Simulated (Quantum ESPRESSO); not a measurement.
# CsI (Pm-3m): functionals and potentials for phonons, part 3 of 4

Aim: how far do the phonons of CsI (Pm-3m) hang on the functional and the potentials?

Quantum ESPRESSO 7.5; DFT LDA, scalar-relativistic, plane waves, PseudoDojo norm-conserving pseudopotentials.

So far, highest optical zone-centre mode (no LO-TO term) (cm⁻¹): step 6 (modes with the sum rule) 67.8.

### 9. Ground state, PBE, PseudoDojo NC

Level of this step: DFT PBE, scalar-relativistic, plane waves, PseudoDojo norm-conserving pseudopotentials (Quantum ESPRESSO).

Input file scf.in:

```
&control
   calculation = 'scf'
   prefix = 'x'
   outdir = './tmp'
   pseudo_dir = './pseudo'
   tprnfor = .true.
   tstress = .true.
/
&system
   ibrav = 0
   nat = 2
   ntyp = 2
   ecutwfc = 70.0
   occupations = 'fixed'
   nbnd = 10
/
&electrons
   conv_thr = 1.0d-12
   mixing_beta = 0.7
   electron_maxstep = 100
/
ATOMIC_SPECIES
 Cs    132.9055  Cs.upf
 I     126.9045  I.upf
CELL_PARAMETERS angstrom
     4.666165822    0.000000000    0.000000000
     0.000000000    4.666165822    0.000000000
     0.000000000    0.000000000    4.666165822
ATOMIC_POSITIONS crystal
 Cs     0.000000000   0.000000000   0.000000000
 I      0.500000000   0.500000000   0.500000000
K_POINTS automatic
 4 4 4 0 0 0
```

On the command line:

```bash
$ OMP_NUM_THREADS=1 mpirun -n 4 pw.x -nk 4 -in scf.in > scf.out
```

Output:

```text
[banners, grids, parts of the stress and lines that vanish by symmetry left out]
[banner, memory and clock lines left out]
Program PWSCF v.7.5

[...]
kinetic-energy cutoff     =      70.0000  Ry
     charge density cutoff     =     280.0000  Ry
     scf convergence threshold =      1.0E-12
[...]
Exchange-correlation= PBE
                           (   1   4   3   4   0   0   0)
[...]
48 Sym. Ops., with inversion, found
[...]
number of k points=    10
[...]
End of self-consistent calculation
[...]
highest occupied, lowest unoccupied level (ev):     2.6402    6.3194
!    total energy              =     -72.85578541 Ry
[...]
convergence has been achieved in  10 iterations
[...]
atom    1 type  1   force =     0.00000000    0.00000000    0.00000000
     atom    2 type  2   force =     0.00000000    0.00000000    0.00000000
     Total force =     0.000000     Total SCF correction =     0.000000
[...]
total   stress  (Ry/bohr**3)                   (kbar)     P=       -0.04
[...]
XML data file, charge density, pseudopotentials, collected wavefunctions
```

Run time: 8.3 s. Hardware: 4 MPI ranks of Intel Xeon at 2.70GHz, shared host.

Read from the output:

```yaml
pressure: -0.004 GPa
```

### 10. Linear response at Γ, PBE, PseudoDojo NC

It starts from a fresh copy of the ground state of step 9.

Input file ph.in:

```
phonons
&inputph
   prefix = 'x'
   outdir = './tmp'
   fildyn = 'g.dyn'
   tr2_ph = 1.0d-18
   epsil = .true.
/
0.000000000000 0.000000000000 0.000000000000
```

On the command line:

```bash
$ OMP_NUM_THREADS=1 mpirun -n 4 ph.x -nk 4 -in ph.in > ph.out
```

Output:

```text
[banners, grids, parts of the stress and lines that vanish by symmetry left out]
[banner, memory and clock lines left out]
Program PHONON v.7.5

[...]
Exchange-correlation= PBE
                           (   1   4   3   4   0   0   0)
[...]
kinetic-energy cut-off    =      70.0000  Ry
     charge density cut-off    =     280.0000  Ry
     convergence threshold     =      1.0E-18
[...]
Exchange-correlation= PBE
                           (   1   4   3   4   0   0   0)
[...]
q = (   0.0000000   0.0000000   0.0000000 )
     49 Sym.Ops. (with q -> -q+G )
     G cutoff =  551.4630  (  54339 G-vectors)     FFT grid: ( 48, 48, 48)
     number of k points=    10
[...]
Mode symmetry, O_h (m-3m)  point group:
[...]
Dielectric constant
[...]
End of electric fields calculation
          Dielectric constant in cartesian axis
          (       3.264649295       0.000000000       0.000000000 )
[...]
Ey  (        0.00000        1.32459        0.00000 )
      Ez  (        0.00000        0.00000        1.32459 )
           atom    2  I     Mean Z*:       -1.36600
      Ex  (       -1.36600        0.00000        0.00000 )
      Ey  (        0.00000       -1.36600        0.00000 )
      Ez  (        0.00000        0.00000       -1.36600 )
          Effective charges Sum: Mean:       -0.04140
[...]
Effective charges (d Force / dE) in cartesian axis with asr applied:
           atom    1  Cs    Mean Z*:        1.34530
[...]
atom    2  I     Mean Z*:       -1.34530
[...]
q = (    0.000000000   0.000000000   0.000000000 )
[...]
freq (    1) =      -0.043781 [THz] =      -1.460389 [cm-1]
     freq (    2) =      -0.043781 [THz] =      -1.460389 [cm-1]
     freq (    3) =      -0.043781 [THz] =      -1.460389 [cm-1]
     freq (    4) =       1.385812 [THz] =      46.225719 [cm-1]
     freq (    5) =       1.385812 [THz] =      46.225719 [cm-1]
     freq (    6) =       1.385812 [THz] =      46.225719 [cm-1]
[...]
Mode symmetry, O_h (m-3m)  point group:
     freq (   1-   3) =         -1.5  [cm-1]   --> T_1u G_15  G_4- I
     freq (   4-   6) =         46.2  [cm-1]   --> T_1u G_15  G_4- I
```

The job ended after 83 s (4 MPI ranks).

Numbers from this step:

| Quantity | Value |
| --- | --- |
| miss of the charge sum rule | 0.04141 e |
| largest acoustic frequency at the zone centre before the sum rule | -1.46 cm⁻¹ |
| highest optical zone-centre mode (no LO-TO term) | 46.23 cm⁻¹ |
| lowest optical zone-centre mode | 46.23 cm⁻¹ |
| mean high-frequency dielectric constant | 3.265 |
| largest Born charge in size (third of the trace) | 1.366 e |

Born charge (rows field, columns displacement), before the sum rule (e), principal values of the symmetric part by kind of site:

```
atom  atoms with these values    low  middle   high   mean
 Cs1                        1   1.32    1.32   1.32   1.32
  I2                        1  -1.37   -1.37  -1.37  -1.37
```

In full for I2:

```
-1.37  0.00  0.00
 0.00 -1.37  0.00
 0.00  0.00 -1.37
```

The acoustic modes at Γ come out as far as 1.5 cm⁻¹ from zero, where they should vanish, a small numerical error; the Born charges miss their sum rule by 0.041 e, which is fair.

### 11. Zone-centre analysis, PBE, PseudoDojo NC

Input file dynmat.in:

```
&input
   fildyn = 'g.dyn'
   asr = 'simple'
   fileig = 'dynmat.eig'
   lperm = .true.
/
```

On the command line:

```bash
$ dynmat.x -in dynmat.in > dynmat.out
```

Output:

```text
[banners, grids, parts of the stress and lines that vanish by symmetry left out]
[banner, memory and clock lines left out]
Program DYNMAT v.7.5

     Reading Dynamical Matrix from file g.dyn
     ...Force constants read
     ...epsilon and Z* read
     A direction for q was not specified:TO-LO splitting will be absent

     Polarizability (A^3 units)
     multiply by 0.569839 for Clausius-Mossotti correction
        18.309294    0.000000    0.000000
         0.000000   18.309294    0.000000
[...]
IR activities are in (D/A)^2/amu units

# mode   [cm-1]    [THz]      IR
    1     -0.00   -0.0000    0.0000
    2     -0.00   -0.0000    0.0000
    3     -0.00   -0.0000    0.0000
    4     46.25    1.3865    0.6432
    5     46.25    1.3865    0.6432
    6     46.25    1.3865    0.6432

Electronic dielectric permittivity tensor (relative, adimensional)
[...]
... with zone-center polar mode contributions
[...]
0.000000    9.577328    0.000000
         0.000000    0.000000    9.577328
```

Elapsed: 0.7 s, on 1 thread.

Read from the output:

```yaml
highest_optical_zone_centre_mode_no_lo_to_term: 46.25 cm⁻¹
lowest_optical_zone_centre_mode: 46.25 cm⁻¹
mean_static_dielectric_constant: 9.577
```

Unit eigenvectors of the mass-weighted matrix after the sum rule; no LO-TO term. Modes at Γ, with each element's share of the kinetic energy:

```
mode  frequency (cm⁻¹)  symmetry  Cs %  I %
   1               0.0  acoustic    51   49
   2               0.0  acoustic    51   49
   3               0.0  acoustic    51   49
   4              46.2       T1u    49   51
   5              46.2       T1u    49   51
   6              46.2       T1u    49   51
```

With PBE and PseudoDojo NC the highest optical mode lies at 46 cm⁻¹, -31.8 % from the first level, in a cell 19.1 % larger.

### 12. Check by a frozen phonon, PBE, PseudoDojo NC

The atoms are moved along one mode, by 0.015 Å at most in any Cartesian component, and the restoring forces give its frequency without the response code: a check of the response kernel of this functional.

Input file frozen.in:

```
&control
   calculation = 'scf'
   prefix = 'x'
   outdir = './tmp'
   pseudo_dir = './pseudo'
   tprnfor = .true.
/
&system
   ibrav = 0
   nat = 2
   ntyp = 2
   ecutwfc = 70.0
   occupations = 'fixed'
   nbnd = 10
/
&electrons
   conv_thr = 1.0d-11
   mixing_beta = 0.7
   electron_maxstep = 100
/
ATOMIC_SPECIES
 Cs    132.9055  Cs.upf
 I     126.9045  I.upf
CELL_PARAMETERS angstrom
     4.666165822    0.000000000    0.000000000
     0.000000000    4.666165822    0.000000000
     0.000000000    0.000000000    4.666165822
ATOMIC_POSITIONS crystal
 Cs    -0.003069627   0.000000000   0.000000000
 I      0.503214631   0.500000000   0.500000000
K_POINTS automatic
 4 4 4 0 0 0
```

On the command line:

```bash
$ OMP_NUM_THREADS=1 mpirun -n 4 pw.x -nk 4 -in frozen.in > frozen.out
```

Output:

```text
[banners, grids, parts of the stress and lines that vanish by symmetry left out]
[banner, memory and clock lines left out]
Program PWSCF v.7.5

     Message from routine setup:
     using ibrav=0 with symmetry is DISCOURAGED, use correct ibrav instead

     G-vector sticks info

     bravais-lattice index     =            0
     lattice parameter (alat)  =       8.8178  a.u.
     unit-cell volume          =     685.6099 (a.u.)^3
     number of atoms/cell      =            2
     number of atomic types    =            2
     number of electrons       =        16.00
     number of Kohn-Sham states=           10
     kinetic-energy cutoff     =      70.0000  Ry
     charge density cutoff     =     280.0000  Ry
     scf convergence threshold =      1.0E-11
     mixing beta               =       0.7000
     number of iterations used =            8  plain     mixing
     Exchange-correlation= PBE
                           (   1   4   3   4   0   0   0)

     celldm(1)=   8.817775  celldm(2)=   0.000000  celldm(3)=   0.000000
     celldm(4)=   0.000000  celldm(5)=   0.000000  celldm(6)=   0.000000

     crystal axes: (cart. coord. in units of alat)
               a(1) = (   1.000000   0.000000   0.000000 )
               a(2) = (   0.000000   1.000000   0.000000 )
               a(3) = (   0.000000   0.000000   1.000000 )

     reciprocal axes: (cart. coord. in units 2 pi/alat)
               b(1) = (  1.000000  0.000000  0.000000 )
               b(2) = (  0.000000  1.000000  0.000000 )
               b(3) = (  0.000000  0.000000  1.000000 )

     PseudoPot. # 1 for Cs read from file:
     ./pseudo/Cs.upf
     Pseudo is Norm-conserving + core correction, Zval =  9.0
     Using radial grid of 2414 points,  8 beta functions with:
                l(1) =   0
                l(2) =   0
                l(3) =   1
                l(4) =   1
                l(5) =   2
                l(6) =   2
                l(7) =   3
                l(8) =   3

     PseudoPot. # 2 for I  read from file:
     ./pseudo/I.upf
     Pseudo is Norm-conserving + core correction, Zval =  7.0
     Using radial grid of 1188 points,  8 beta functions with:
                l(1) =   0
                l(2) =   0
                l(3) =   1
                l(4) =   1
                l(5) =   2
                l(6) =   2
                l(7) =   3
                l(8) =   3

     atomic species   valence    mass     pseudopotential
     Cs                9.00   132.90550     Cs( 1.00)
     I                 7.00   126.90450     I ( 1.00)

      8 Sym. Ops. (no inversion) found

   Cartesian axes

     site n.     atom                  positions (alat units)
         1        Cs     tau(   1) = (  -0.0030696   0.0000000   0.0000000  )
         2        I      tau(   2) = (   0.5032146   0.5000000   0.5000000  )

     number of k points=    18
                       cart. coord. in units 2pi/alat
        k(    1) = (   0.0000000   0.0000000   0.0000000), wk =   0.0312500
        k(    2) = (   0.0000000   0.0000000   0.2500000), wk =   0.1250000
        k(    3) = (   0.0000000   0.0000000  -0.5000000), wk =   0.0625000
        [... further k-points left out ...]

     Dense  grid:    54339 G-vectors     FFT dimensions: (  48,  48,  48)

     Initial potential from superposition of free atoms

     starting charge      15.9618, renormalised to      16.0000
     Starting wfcs are    9 randomized atomic wfcs +    1 random wfcs

     per-process dynamical memory:    41.3 Mb

     Self-consistent Calculation

     iteration #  1     ecut=    70.00 Ry     beta= 0.70
     Davidson diagonalization with overlap
     ethr =  1.00E-02,  avg # of iterations =  5.1

     Threshold (ethr) on eigenvalues was too large:
     Diagonalizing with lowered threshold

     Davidson diagonalization with overlap
     ethr =  2.33E-04,  avg # of iterations =  1.9

     total energy              =     -72.84380576 Ry
     estimated scf accuracy    <       0.03503915 Ry

     iteration #  2     ecut=    70.00 Ry     beta= 0.70
     Davidson diagonalization with overlap
     ethr =  2.19E-04,  avg # of iterations =  2.6

     total energy              =     -72.85454661 Ry
     estimated scf accuracy    <       0.00610031 Ry

     iteration #  3     ecut=    70.00 Ry     beta= 0.70
     Davidson diagonalization with overlap
     ethr =  3.81E-05,  avg # of iterations =  2.2

     total energy              =     -72.85565913 Ry
     estimated scf accuracy    <       0.00017832 Ry

     iteration #  4     ecut=    70.00 Ry     beta= 0.70
     Davidson diagonalization with overlap
     ethr =  1.11E-06,  avg # of iterations = 10.1

     total energy              =     -72.85575710 Ry
     estimated scf accuracy    <       0.00003331 Ry

     iteration #  5     ecut=    70.00 Ry     beta= 0.70
     Davidson diagonalization with overlap
     ethr =  2.08E-07,  avg # of iterations =  2.9

     total energy              =     -72.85576805 Ry
     estimated scf accuracy    <       0.00000015 Ry

     iteration #  6     ecut=    70.00 Ry     beta= 0.70
     Davidson diagonalization with overlap
     ethr =  9.10E-10,  avg # of iterations =  8.8

     total energy              =     -72.85576925 Ry
     estimated scf accuracy    <       0.00000010 Ry

     iteration #  7     ecut=    70.00 Ry     beta= 0.70
     Davidson diagonalization with overlap
     ethr =  6.08E-10,  avg # of iterations =  2.2

     total energy              =     -72.85576928 Ry
     estimated scf accuracy    <          2.9E-10 Ry

     iteration #  8     ecut=    70.00 Ry     beta= 0.70
     Davidson diagonalization with overlap
     ethr =  1.80E-12,  avg # of iterations =  9.2

     total energy              =     -72.85576928 Ry
     estimated scf accuracy    <          9.7E-10 Ry

     iteration #  9     ecut=    70.00 Ry     beta= 0.70
     Davidson diagonalization with overlap
     ethr =  1.80E-12,  avg # of iterations =  2.4

     total energy              =     -72.85576928 Ry
     estimated scf accuracy    <          4.9E-11 Ry

     iteration # 10     ecut=    70.00 Ry     beta= 0.70
     Davidson diagonalization with overlap
     ethr =  3.04E-13,  avg # of iterations =  3.6

     End of self-consistent calculation

          k = 0.0000 0.0000 0.0000 (  6763 PWs)   bands (ev):

   -17.8348  -7.9201  -4.5396  -4.5396  -4.5396   2.5457   2.5460   2.5460
     6.3195   6.9204

          k = 0.0000 0.0000 0.2500 (  6807 PWs)   bands (ev):

   -17.8257  -7.9200  -4.6091  -4.5155  -4.5155   1.7909   2.4919   2.4921
     7.2624   7.4026

     [... levels at further k-points left out ...]

     highest occupied, lowest unoccupied level (ev):     2.6401    6.3195

!    total energy              =     -72.85576928 Ry
     estimated scf accuracy    <          4.8E-12 Ry

     The total energy is the sum of the following terms:
     one-electron contribution =      -6.41348283 Ry
     hartree contribution      =       8.63049456 Ry
     xc contribution           =     -21.78471687 Ry
     ewald contribution        =     -53.28806415 Ry

     convergence has been achieved in  10 iterations

     Forces acting on atoms (cartesian axes, Ry/au):

     atom    1 type  1   force =     0.00058228    0.00000000    0.00000000
     atom    2 type  2   force =    -0.00058228    0.00000000    0.00000000

     Total force =     0.000823     Total SCF correction =     0.000000

     XML data file, charge density, pseudopotentials, collected wavefunctions
```

Elapsed: 14 s, on 4 MPI ranks.

This step gave:

| Property | Result |
| --- | --- |
| frequency from the forces | 46.2 cm⁻¹ |
| frequency from linear response | 46.2 cm⁻¹ |

The forces give 46.2 cm⁻¹ against 46.2 cm⁻¹ from linear response after the sum rule.

### 13. Modes along a direction of q (0 0 1)

Input file dynmat.in:

```
&input
   fildyn = 'g.dyn'
   asr = 'simple'
   fileig = 'dynmat.eig'
   q(1) = 0.0
   q(2) = 0.0
   q(3) = 1.0
/
```

On the command line:

```bash
$ dynmat.x -in dynmat.in > dynmat.out
```

Output:

```text
[banner, memory and clock lines left out]
Program DYNMAT v.7.5

     Reading Dynamical Matrix from file g.dyn
     ...Force constants read
     ...epsilon and Z* read

     Polarizability (A^3 units)
     multiply by 0.569839 for Clausius-Mossotti correction
        18.309294    0.000000    0.000000
         0.000000   18.309294    0.000000
         0.000000    0.000000   18.309294

     IR activities are in (D/A)^2/amu units

# mode   [cm-1]    [THz]      IR
    1     -0.00   -0.0000    0.0000
    2     -0.00   -0.0000    0.0000
    3     -0.00   -0.0000    0.0000
    4     46.25    1.3865    0.6432
    5     46.25    1.3865    0.6432
    6     79.21    2.3748    0.6432
```

The job ended after 0.75 s (1 thread).

Numbers from this step:

- highest mode moved by the LO-TO term: 79.21 cm⁻¹

Zone-centre frequencies as printed; negative means imaginary. Modes:

```
mode  frequency (cm⁻¹)
   1                 0
   2                 0
   3                 0
   4             46.25
   5             46.25
   6             79.21
```

The field moves one mode, from 46 to 79 cm⁻¹; the others stay.

[end of part 3 of 4]

[Host names and launcher messages were left out of these logs when they were recorded.]

[Logs are printed without paths, hosts, clocks, repeated set-up lines and the standing remarks that a program may print on its own settings, such as how far it seeks lower states.]

[Hosts, paths, dates, database ids (printed as entryN), source tags and the programs' standing remarks are cut or masked in the printed files.]
